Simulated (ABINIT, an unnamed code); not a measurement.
# A GW run on LiCl (P6_3mc) in ABINIT, with inputs changed

Aim: change inputs of a GW run on LiCl (P6_3mc) and see what moves.

Calculated with ABINIT 10.8.3; LDA and many-body steps on it, plane waves.

### 1. The structure

It takes space group P6_3mc (No. 186, hexagonal). The conventional cell has a = 3.925 Å, b = 3.925 Å, c = 6.357 Å, α = 90.00°, β = 90.00°, γ = 120.00°. Nearest to Li lie 4 Cl at 2.40 Å. Nearest to Cl lie 4 Li at 2.40 Å. Farther neighbours and most contacts between anions are not listed.

The cell and positions are those that the Materials Project relaxed with its own functionals (PBE, PBE+U or r2SCAN), kept fixed. This is not the form that LiCl usually takes at ambient conditions.

### 2. Screening, 3×3×2 mesh, 88 bands, screening to 114.3 eV

This step: ABINIT 10.8.3; RPA screening on LDA, plane waves, norm-conserving pseudopotentials.

The RPA dielectric matrix is built and inverted for each q.

Contents of run.abi:

```
acell 3*1.0 Angstrom
rprim 
  3.924882208329 0.000000000018 0.000000000000
  -1.962441104180 3.399047699266 0.000000000000
  0.000000000000 0.000000000000 6.357161000000
ntypat 2
znucl 3 17
natom 4
typat 1 1 2 2
xred 
  0.666666666667 0.333333333333 0.876017000000
  0.333333333333 0.666666666667 0.376017000000
  0.666666666667 0.333333333333 0.498984000000
  0.333333333333 0.666666666667 0.998984000000
pp_dirpath "pseudos"
pseudos "Li.upf, Cl.upf"
ecut 33
ngkpt 3 3 2
nshiftk 1
shiftk 0 0 0
kptopt 1
chksymbreak 0
istwfk *1
occopt 1
irdwfk 1
optdriver 3
nband 88
ecuteps 4.2
inclvkb 2
awtr 1
symchi 1
indata_prefix "in"
outdata_prefix "out"
tmpdata_prefix "tmp"
```

The run is started by

```console
$ OMP_NUM_THREADS=1 mpirun -n 4 abinit run.abi > log
```

The program printed:

```text
.Version 10.8.3 of ABINIT. v10.8.2 released Aug 2026.

 Symmetries : space group P6_3 m c (#186); Bravais hP (primitive hexag.)
[... echo of the input left out ...]
== DATASET  1 ==================================================================
-   mpi_nproc: 4, omp_nthreads: 1 (-1 if OMP is not activated)

--- !DatasetInfo
iteration_state: {dtset: 1, }
dimensions: {natom: 4, nkpt: 6, mband: 88, nsppol: 1, nspinor: 1, nspden: 1, mpw: 5228, }
cutoff_energies: {ecut:  33.0, pawecutdg:  -1.0, }
electrons: {nelect:   2.00000000E+01, charge:   0.00000000E+00, occopt:   1.00000000E+00, tsmear:   1.00000000E-02, }

 SCREENING: Calculation of the susceptibility and dielectric matrices

 Based on a program developped by R.W. Godby, V. Olevano, G. Onida, and L. Reining.
 Incorporated in ABINIT by V. Olevano, G.-M. Rignanese, and M. Torrent.
.Using double precision arithmetic ; gwpc =  8

[... cell and pseudopotentials left out ...]
--------------------------------------------------------------------------------

 ==== K-mesh for the wavefunctions ====
 Number of points in the irreducible wedge :     6
[... list of points left out ...]
 Together with 12 symmetry operations and time-reversal symmetry
 yields    18 points in the full Brillouin Zone.

 ==== Q-mesh for the screening function ====
 Number of points in the irreducible wedge :     6
[... list of points left out ...]
 Together with 12 symmetry operations and time-reversal symmetry
 yields    18 points in the full Brillouin Zone.

 setmesh: FFT mesh size selected  =    30x   30x   48
          total number of points  =        43200

 vcoul_init : cutoff-mode = AUXILIARY_FUNCTION
 q-points for optical limit:   1
     1)      0.000010    0.000020    0.000030

- screening: taking advantage of time-reversal symmetry
- Maximum band index for partially occupied states nbvw = 10
- Remaining bands to be divided among processors   nbcw = 78
- Number of bands treated by each node ~19

 Number of electrons calculated from density =   20.0000; Expected =   20.0000
 average of density, n =  0.034945
 r_s =    1.8975
 omega_plasma =   18.0322 [eV]

 calculating chi0 at frequencies [eV] :
  1    0.000000E+00    0.000000E+00
  2    0.000000E+00    1.803220E+01

--------------------------------------------------------------------------------
  q-point number  1        q = ( 0.000000, 0.000000, 0.000000) [r.l.u.]
--------------------------------------------------------------------------------
[... chi0 elements left out ...]
 For q-point:  0.000010 0.000020 0.000030
  dielectric constant =   2.4419
  dielectric constant without local fields =   2.8921

  Average fulfillment of the sum rule on Im[epsilon] for q-point    1 :     64.54  [%]
[... wings left out ...]
  q-point number  2        q = ( 0.333333, 0.000000, 0.000000) [r.l.u.]
--------------------------------------------------------------------------------
[... chi0 elements left out ...]
  Average fulfillment of the sum rule on Im[epsilon] for q-point    2 :     69.16  [%]

 [... 4 further q-points ...]
```

It took 12 s on 4 MPI ranks of Arm Neoverse V1, shared host; peak memory 0.96 GiB; 48 s of CPU time.

This step gave:

```
ε∞ with local fields, on this mesh, along the program's q direction : 2.442
the same without local fields                                       : 2.892
plasma frequency                                                    : 18.03 eV
plane waves in the screening matrix                                 : 245
```

Local fields lower ε∞ by 16 %. On a Γ-centred mesh this coarse the value itself is usually too large, while a short band sum pulls it down.

### 3. Base

The self-energy is evaluated for the states that the input lists, and the levels follow from it, in one-shot runs by the linearised quasiparticle equation.

This step: G0W0 on LDA, plane waves, norm-conserving pseudopotentials.

run.abi, as its differences from that of step 2:

```diff
@@ -25,8 +25,15 @@
 irdwfk 1
-optdriver 3
+optdriver 4
 nband 88
+gwcalctyp 0
+ecutsigx 33
+symsigma 1
+nkptgw 1
+kptgw 
+  0.0000000000 0.0000000000 0.0000000000
+bdgw 
+  8 12
 ecuteps 4.2
-inclvkb 2
-awtr 1
-symchi 1
+irdscr 1
+ppmodel 1
 indata_prefix "in"
```

The program printed:

```text
.Version 10.8.3 of ABINIT. v10.8.2 released Aug 2026.

 Symmetries : space group P6_3 m c (#186); Bravais hP (primitive hexag.)
[... echo of the input left out ...]
== DATASET  1 ==================================================================
-   mpi_nproc: 4, omp_nthreads: 1 (-1 if OMP is not activated)

--- !DatasetInfo
iteration_state: {dtset: 1, }
dimensions: {natom: 4, nkpt: 6, mband: 88, nsppol: 1, nspinor: 1, nspden: 1, mpw: 5228, }
cutoff_energies: {ecut:  33.0, pawecutdg:  -1.0, }
electrons: {nelect:   2.00000000E+01, charge:   0.00000000E+00, occopt:   1.00000000E+00, tsmear:   1.00000000E-02, }

 SIGMA: Calculation of the GW corrections

 Based on a program developped by R.W. Godby, V. Olevano, G. Onida, and L. Reining.
 Incorporated in ABINIT by V. Olevano, G.-M. Rignanese, and M. Torrent.
.Using double precision arithmetic ; gwpc =  8

[... cell and pseudopotentials left out ...]
--------------------------------------------------------------------------------

 ==== K-mesh for the wavefunctions ====
 Number of points in the irreducible wedge :     6
[... list of points left out ...]
 Together with 12 symmetry operations and time-reversal symmetry
 yields    18 points in the full Brillouin Zone.

 ==== Q-mesh for screening function ====
 Number of points in the irreducible wedge :     6
[... list of points left out ...]
 Together with 12 symmetry operations and time-reversal symmetry
 yields    18 points in the full Brillouin Zone.

 vcoul_init : cutoff-mode = AUXILIARY_FUNCTION
 q-points for optical limit:   1
     1)      0.000010    0.000020    0.000030
 setmesh: FFT mesh size selected  =    36x   36x   64
          total number of points  =        82944

 Number of electrons calculated from density =   20.0000; Expected =   20.0000
 average of density, n =  0.034945
 r_s =    1.8975
 omega_plasma =   18.0322 [eV]

 === KS Band Gaps ===
  >>>> For spin  1
   Minimum direct gap =   5.5178 [eV], located at k-point      :   0.0000  0.0000  0.0000
   Fundamental gap    =   5.5178 [eV], Top of valence bands at :   0.0000  0.0000  0.0000
                                       Bottom of conduction at :   0.0000  0.0000  0.0000
 SIGMA fundamental parameters:
 PLASMON POLE MODEL  1
 number of plane-waves for SigmaX                 5203
 number of plane-waves for SigmaC and W            245
 number of plane-waves for wavefunctions          5203
 number of bands                                    88
 number of independent spin polarizations            1
 number of spinorial components                      1
 number of k-points in IBZ                           6
 number of q-points in IBZ                           6
 number of symmetry operations                      12
 number of k-points in BZ                           18
 number of q-points in BZ                           18
 number of frequencies for dSigma/dE                 9
 frequency step for dSigma/dE [eV]                0.25
 number of omega for Sigma on real axis              0
 max omega for Sigma on real axis  [eV]           0.00
 zcut for avoiding poles [eV]                     0.10

 EPSILON^-1 parameters (SCR file):
 dimension of the eps^-1 matrix on file            245
 dimension of the eps^-1 matrix used               245
 number of plane-waves for wavefunctions          5203
 number of bands                                    88
 number of q-points in IBZ                           6
 number of frequencies                               2
 number of real frequencies                          1
 number of imag frequencies                          1

 matrix elements of self-energy operator (all in [eV])

 Perturbative Calculation

--- !SelfEnergy_ee
iteration_state: {dtset: 1, }
kpoint     : [   0.000,    0.000,    0.000, ]
spin       : 1
KS_gap     :    5.518
QP_gap     :    8.517
Delta_QP_KS:    3.000
data: !SigmaeeData |
     Band     E0 <VxcDFT>   SigX SigC(E0)      Z dSigC/dE  Sig(E)    E-E0       E
        8  -1.808 -14.293 -18.667   2.244   0.808  -0.237 -16.014  -1.721  -3.530
        9  -1.808 -14.293 -18.667   2.244   0.808  -0.237 -16.014  -1.721  -3.530
       10  -1.790 -14.304 -18.616   2.224   0.808  -0.237 -15.992  -1.687  -3.477
       11   3.728  -7.876  -3.504  -2.845   0.859  -0.164  -6.564   1.312   5.040
       12   6.014  -8.461  -3.676  -2.927   0.856  -0.168  -6.871   1.591   7.605

== END DATASET(S) ==============================================================
================================================================================

 -outvars: echo values of variables after computation  --------
           etotal      0.0000000000E+00
            nband          88
             nkpt           6
          spgroup         186
 [... the other variables as echoed above ...]

 Calculation completed.
```

It took 4.3 s on 4 MPI ranks; peak memory 0.68 GiB; 17 s of CPU time.

This step gave:

| Quantity | Value |
| --- | --- |
| G0W0 gap on the points computed | 8.517 eV |
| starting gap on the mesh | 5.518 eV |
| k of the valence top | 0, 0, 0 |
| k of the conduction bottom | 0, 0, 0 |
| Z at the valence top | 0.808 |
| Z at the conduction bottom | 0.859 |
| least direct G0W0 gap on the computed points | 8.517 eV |

The gap on the mesh goes from 5.52 eV to 8.52 eV, a correction of +3.00 eV.

### 4. No symmetry in the self-energy

run.abi, as its differences from that of step 3:

```diff
@@ -29,3 +29,3 @@
 ecutsigx 33
-symsigma 1
+symsigma 0
 nkptgw 1
```

The program printed:

```text
.Version 10.8.3 of ABINIT. v10.8.2 released Aug 2026.

 Symmetries : space group P6_3 m c (#186); Bravais hP (primitive hexag.)
[... echo of the input left out ...]
== DATASET  1 ==================================================================
-   mpi_nproc: 4, omp_nthreads: 1 (-1 if OMP is not activated)

--- !DatasetInfo
iteration_state: {dtset: 1, }
dimensions: {natom: 4, nkpt: 6, mband: 88, nsppol: 1, nspinor: 1, nspden: 1, mpw: 5228, }
cutoff_energies: {ecut:  33.0, pawecutdg:  -1.0, }
electrons: {nelect:   2.00000000E+01, charge:   0.00000000E+00, occopt:   1.00000000E+00, tsmear:   1.00000000E-02, }

 SIGMA: Calculation of the GW corrections

 Based on a program developped by R.W. Godby, V. Olevano, G. Onida, and L. Reining.
 Incorporated in ABINIT by V. Olevano, G.-M. Rignanese, and M. Torrent.
.Using double precision arithmetic ; gwpc =  8

[... cell and pseudopotentials left out ...]
--------------------------------------------------------------------------------

 ==== K-mesh for the wavefunctions ====
 Number of points in the irreducible wedge :     6
[... list of points left out ...]
 Together with 12 symmetry operations and time-reversal symmetry
 yields    18 points in the full Brillouin Zone.

 ==== Q-mesh for screening function ====
 Number of points in the irreducible wedge :     6
[... list of points left out ...]
 Together with 12 symmetry operations and time-reversal symmetry
 yields    18 points in the full Brillouin Zone.

 vcoul_init : cutoff-mode = AUXILIARY_FUNCTION
 q-points for optical limit:   1
     1)      0.000010    0.000020    0.000030
 setmesh: FFT mesh size selected  =    36x   36x   64
          total number of points  =        82944

 Number of electrons calculated from density =   20.0000; Expected =   20.0000
[...]
number of q-points in IBZ                           6
 number of symmetry operations                      12
 number of k-points in BZ                           18
 number of q-points in BZ                           18
 number of frequencies for dSigma/dE                 9
 frequency step for dSigma/dE [eV]                0.25
 number of omega for Sigma on real axis              0
 max omega for Sigma on real axis  [eV]           0.00
 zcut for avoiding poles [eV]                     0.10

 EPSILON^-1 parameters (SCR file):
 dimension of the eps^-1 matrix on file            245
 dimension of the eps^-1 matrix used               245
 number of plane-waves for wavefunctions          5203
 number of bands                                    88
 number of q-points in IBZ                           6
 number of frequencies                               2
 number of real frequencies                          1
 number of imag frequencies                          1

 matrix elements of self-energy operator (all in [eV])

 Perturbative Calculation

--- !SelfEnergy_ee
iteration_state: {dtset: 1, }
kpoint     : [   0.000,    0.000,    0.000, ]
spin       : 1
KS_gap     :    5.518
QP_gap     :    8.517
Delta_QP_KS:    3.000
data: !SigmaeeData |
     Band     E0 <VxcDFT>   SigX SigC(E0)      Z dSigC/dE  Sig(E)    E-E0       E
        8  -1.808 -14.293 -18.667   2.245   0.808  -0.237 -16.014  -1.721  -3.529
        9  -1.808 -14.293 -18.667   2.244   0.808  -0.237 -16.015  -1.722  -3.530
       10  -1.790 -14.304 -18.616   2.224   0.808  -0.237 -15.992  -1.687  -3.477
       11   3.728  -7.876  -3.504  -2.845   0.859  -0.164  -6.564   1.312   5.040
       12   6.014  -8.461  -3.676  -2.927   0.856  -0.168  -6.871   1.591   7.605

== END DATASET(S) ==============================================================
================================================================================

 -outvars: echo values of variables after computation  --------
           etotal      0.0000000000E+00
            nband          88
             nkpt           6
          spgroup         186
 [... the other variables as echoed above ...]

 Calculation completed.
```

Wall time 8.6 s (4 MPI ranks); peak memory 0.8 GiB; 34 s of CPU time.

This step gave:

- G0W0 gap on the points computed: 8.517 eV
- starting gap on the mesh: 5.518 eV
- k of the valence top: 0, 0, 0
- k of the conduction bottom: 0, 0, 0
- Z at the valence top: 0.808
- Z at the conduction bottom: 0.859
- least direct G0W0 gap on the computed points: 8.517 eV

Against G0W0 in ABINIT (3×3×2 mesh, 88 bands, screening to 114.3 eV, Godby-Needs plasmon pole), the gap moves by +0.000 eV.

### 5. Unknown plasmon-pole model

run.abi, as its differences from that of step 4:

```diff
@@ -29,3 +29,3 @@
 ecutsigx 33
-symsigma 0
+symsigma 1
 nkptgw 1
@@ -37,3 +37,3 @@
 irdscr 1
-ppmodel 1
+ppmodel 7
 indata_prefix "in"
```

The program printed:

```text
.Version 10.8.3 of ABINIT. v10.8.2 released Aug 2026.

 Symmetries : space group P6_3 m c (#186); Bravais hP (primitive hexag.)
================================================================================
 Values of the parameters that define the memory need of the present run
     intxc =       0    ionmov =       0      iscf =       7    lmnmax =       6
     lnmax =       6     mgfft =      64  mpssoang =       3    mqgrid =    3107
     natom =       4  nloc_mem =       1    nspden =       1   nspinor =       1
    nsppol =       1      nsym =      12    n1xccc =    2501    ntypat =       2
    occopt =       1   xclevel =       1
-    mband =          88        mffmem =           1         mkmem =           2
       mpw =        5228          nfft =      102400          nkpt =           6
================================================================================
  Rough estimation (10% accuracy) of disk space for files :
================================================================================

--------------------------------------------------------------------------------
------------- Echo of variables that govern the present computation ------------
--------------------------------------------------------------------------------
 -outvars: echo values of preprocessed input variables --------
            acell      1.8897261259E+00  1.8897261259E+00  1.8897261259E+00 Bohr

             bdgw           8      12
      chksymbreak           0
             ecut      3.30000000E+01 Hartree
          ecuteps      4.20000000E+00 Hartree
         ecutsigx      3.30000000E+01 Hartree
          ecutwfn      3.30000000E+01 Hartree
-          fftalg         312
           irdscr           1
           irdwfk           1

              ixc       -1012
[...]
pspatm : epsatm=    2.61415252
         --- l  ekb(1:nproj) -->
[...]
pspatm: atomic psp has been read  and splines computed

- Cl Generated using ONCVPSP code by D. R. Hamann
- 17.00000   7.00000  180309                  znucl, zion, pspdat
12 -1012 2 -1 1016                            pspcod,pspxc,lmax,lloc,mmax
     nproj     2     2     2
  pspatm : epsatm=    8.88507506
         --- l  ekb(1:nproj) -->
[...]
1    3.854313    1.104197
             2   -2.920207   -0.831515
 pspatm: atomic psp has been read  and splines computed

   4.59969103E+02                                ecore*ucvol(ha*bohr**3)
--------------------------------------------------------------------------------

 ==== K-mesh for the wavefunctions ====
 Number of points in the irreducible wedge :     6
 Reduced coordinates and weights :

     1)     0.00000000E+00  0.00000000E+00  0.00000000E+00       0.05556
     2)     3.33333333E-01  0.00000000E+00  0.00000000E+00       0.33333
     3)     3.33333333E-01  3.33333333E-01  0.00000000E+00       0.11111
[...]
Together with 12 symmetry operations and time-reversal symmetry
 yields    18 points in the full Brillouin Zone.

 ==== Q-mesh for screening function ====
 Number of points in the irreducible wedge :     6
 Reduced coordinates and weights :

[...]
5)     3.33333333E-01  0.00000000E+00  5.00000000E-01       0.33333
     6)     3.33333333E-01  3.33333333E-01  5.00000000E-01       0.11111

 Together with 12 symmetry operations and time-reversal symmetry
 yields    18 points in the full Brillouin Zone.

 vcoul_init : cutoff-mode = AUXILIARY_FUNCTION
 q-points for optical limit:   1
     1)      0.000010    0.000020    0.000030
 setmesh: FFT mesh size selected  =    36x   36x   64
          total number of points  =        82944

 Number of electrons calculated from density =   20.0000; Expected =   20.0000
 average of density, n =  0.034945
 r_s =    1.8975
 omega_plasma =   18.0322 [eV]

--- !BUG
message: |
    Wrong ppm%model: 7

--- !BUG
message: |
    Wrong ppm%model: 7

--- from the log ---
Wrong ppm%model: 7
```

Wall time 1.9 s (4 MPI ranks); peak memory 0.13 GiB.

The run stopped with an error after 1.9 s.

The program's words: Wrong ppm%model: 7

The fault put into this input: unknown plasmon-pole model.

### 6. Side by side

Times are wall times on 4 MPI ranks of Arm Neoverse V1, shared host, good to a factor of about two. A run's time includes the screening step that it read.

```tsv
run	mesh	bands	screening cutoff (eV)	DFT gap (eV)	gap on the mesh (eV)	direct (eV)	ε∞ used	time
base	3×3×2	88	114.3	5.518	8.517	8.517	2.44	16 s
no symmetry in the self-energy	3×3×2	88	114.3	5.518	8.517	8.517	2.44	21 s
```

### 7. Results

```
base                           : 8.517 eV
no symmetry in the self-energy : 8.517 eV
known limits                   : not at the basis limit; coarse k mesh
```

What this shows: No symmetry in the self-energy: no change against base (keys changed: symsigma). Bands and cutoff are finite, so the gap is not at the basis limit. The miss can reach some tenths of an eV and take either sign; the mesh is an error of its own. In the G0W0 runs levels were corrected at 1 k point alone, so a gap called «on the mesh» is the least over those, and an edge elsewhere would be missed. The 3×3×2 mesh is coarse for this cell, which bears on the long-range parts of exchange and screening.

[Paths, hosts, dates, memory and timing lines, banners, echoed tables and standing remarks are left out of the program output.]

[Logs are printed without paths, hosts, clocks, repeated set-up lines and the standing remarks that a program may print on its own settings, such as how far it seeks lower states.]

[Runs of the session that timed out or met a known fault of the program may be left out.]

[Hosts, paths, dates, database ids (printed as entryN), source tags and the programs' standing remarks are cut or masked in the printed files.]

[G0W0 gaps are taken among the corrected bands and points alone; a level outside them can change the order at an edge.]

[Where the unnamed code stands beside ABINIT at settings called matched, ABINIT's density can come from a denser mesh and the files from another edition; pairs whose starting gaps differed by over 0.03 eV were left out, so agreement reads better than it is.]
